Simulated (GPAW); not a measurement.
The O K edge of atom 3 in KClO3 (R3m), with 1 Cl at 1.51 Å (terminal, site symmetry m), was computed in 2 ways: full core hole (charged cell) and no core hole. Program and functional: GPAW, LDA, Gaussian full width 0.9 eV up to 4 eV, rising linearly to 3.5 eV at 25 eV; cells of 5 and 20 atoms (the run without a hole in the smaller).

Each run is counted from its own lowest empty level or Fermi level and scaled to a mean of 1 over its first 20 eV.

| E (eV) | run 1 | run 2 |
| --- | --- | --- |
| -2.0 | 0.00 | 0.00 |
| -1.0 | 0.00 | 0.14 |
| 0.0 | 1.02 | 5.57 |
| 1.0 | 3.07 | 2.44 |
| 2.0 | 2.86 | 0.87 |
| 3.0 | 0.56 | 0.41 |
| 4.0 | 0.91 | 0.61 |
| 5.0 | 1.33 | 0.56 |
| 6.0 | 0.65 | 0.92 |
| 7.0 | 0.72 | 1.18 |
| 8.0 | 0.71 | 0.80 |
| 9.0 | 0.87 | 1.09 |
| 10.0 | 1.08 | 1.05 |
| 11.0 | 0.92 | 1.05 |
| 12.0 | 0.68 | 0.86 |
| 13.0 | 0.54 | 0.74 |
| 14.0 | 0.55 | 0.59 |
| 15.0 | 0.58 | 0.55 |
| 16.0 | 0.63 | 0.64 |
| 17.0 | 0.69 | 0.74 |
| 18.0 | 0.78 | 0.86 |
| 19.0 | 0.82 | 1.01 |
| 20.0 | 0.82 | 1.05 |
| 21.0 | 0.82 | 0.98 |
| 22.0 | 0.78 | 0.91 |
| 23.0 | 0.68 | 0.87 |
| 24.0 | 0.59 | 0.80 |
| 25.0 | 0.55 | 0.69 |
| 26.0 | 0.54 | 0.62 |
| 27.0 | 0.56 | 0.60 |
| 28.0 | 0.57 | 0.62 |
| 29.0 | 0.57 | 0.65 |
| 30.0 | 0.54 | 0.68 |
| 31.0 | 0.50 | 0.68 |

Q: Which run is which?

Run 1: no core hole (area from −2 to 6 eV 10.0, main maxima 1.0 eV (3.07), 1.7 eV (3.07), 5.0 eV (1.33) and 9.8 eV (1.09)). Run 2: full core hole (charged cell) (area from −2 to 6 eV 10.5, main maxima 0.1 eV (5.60), 6.9 eV (1.19), 9.3 eV (1.14) and 19.8 eV (1.05)). With each curve scaled to its own mean, the area from −2 to 6 eV with the hole is 10.5 against 10.0, and the centre of weight from −1 to 20 eV moves by -0.3 eV (first and strongest maxima below 20 eV: 1.0 eV (3.07), 1.7 eV (3.07) and 5.0 eV (1.33) without the hole, 0.1 eV (5.60), 6.9 eV (1.19) and 9.3 eV (1.14) with it); the shape changes all the same, by 74 % r.m.s.

Wall times in the study that this comes from, which may hold more runs than are used here (GPAW, KClO3, cutoff 500 eV), all on 4 MPI ranks of Arm Neoverse V2, shared host:

| run | level | atoms | k-mesh | spectrum's k-mesh | empty bands | core hole | wall time |
| --- | --- | --- | --- | --- | --- | --- | --- |
| SCF | LDA | 5 | 6×6×6 | – | – | – | 13 s |
| core-level spectrum | LDA | 5 | 6×6×6 | 4×4×4 | 56 | – | 25 s |
| SCF | LDA | 20 | 2×2×2 | – | – | – | 30 s |
| core-level spectrum | LDA | 20 | 2×2×2 | 2×2×2 | 214 | FCH | 3.2 min |
| SCF | LDA, spin-polarised | 20 | 2×2×2 | – | – | XCH | 68 s |
| core-level spectrum (altered settings) | LDA | 20 | 2×2×2 | 2×2×2 | 214 | FCH | 3.2 min |

[Hosts, paths, dates, database ids (printed as entryN), source tags and the programs' standing remarks are cut or masked in the printed files.]

[Lists of maxima count a maximum above −3 eV only where it reaches 4 % of the highest in the window and stands out from its surroundings by 2 % of it (1.5 % where it reaches 55 %); shoulders and weaker maxima are passed over, and of the rest the first, up to two pre-edge ones and the few strongest are named.]
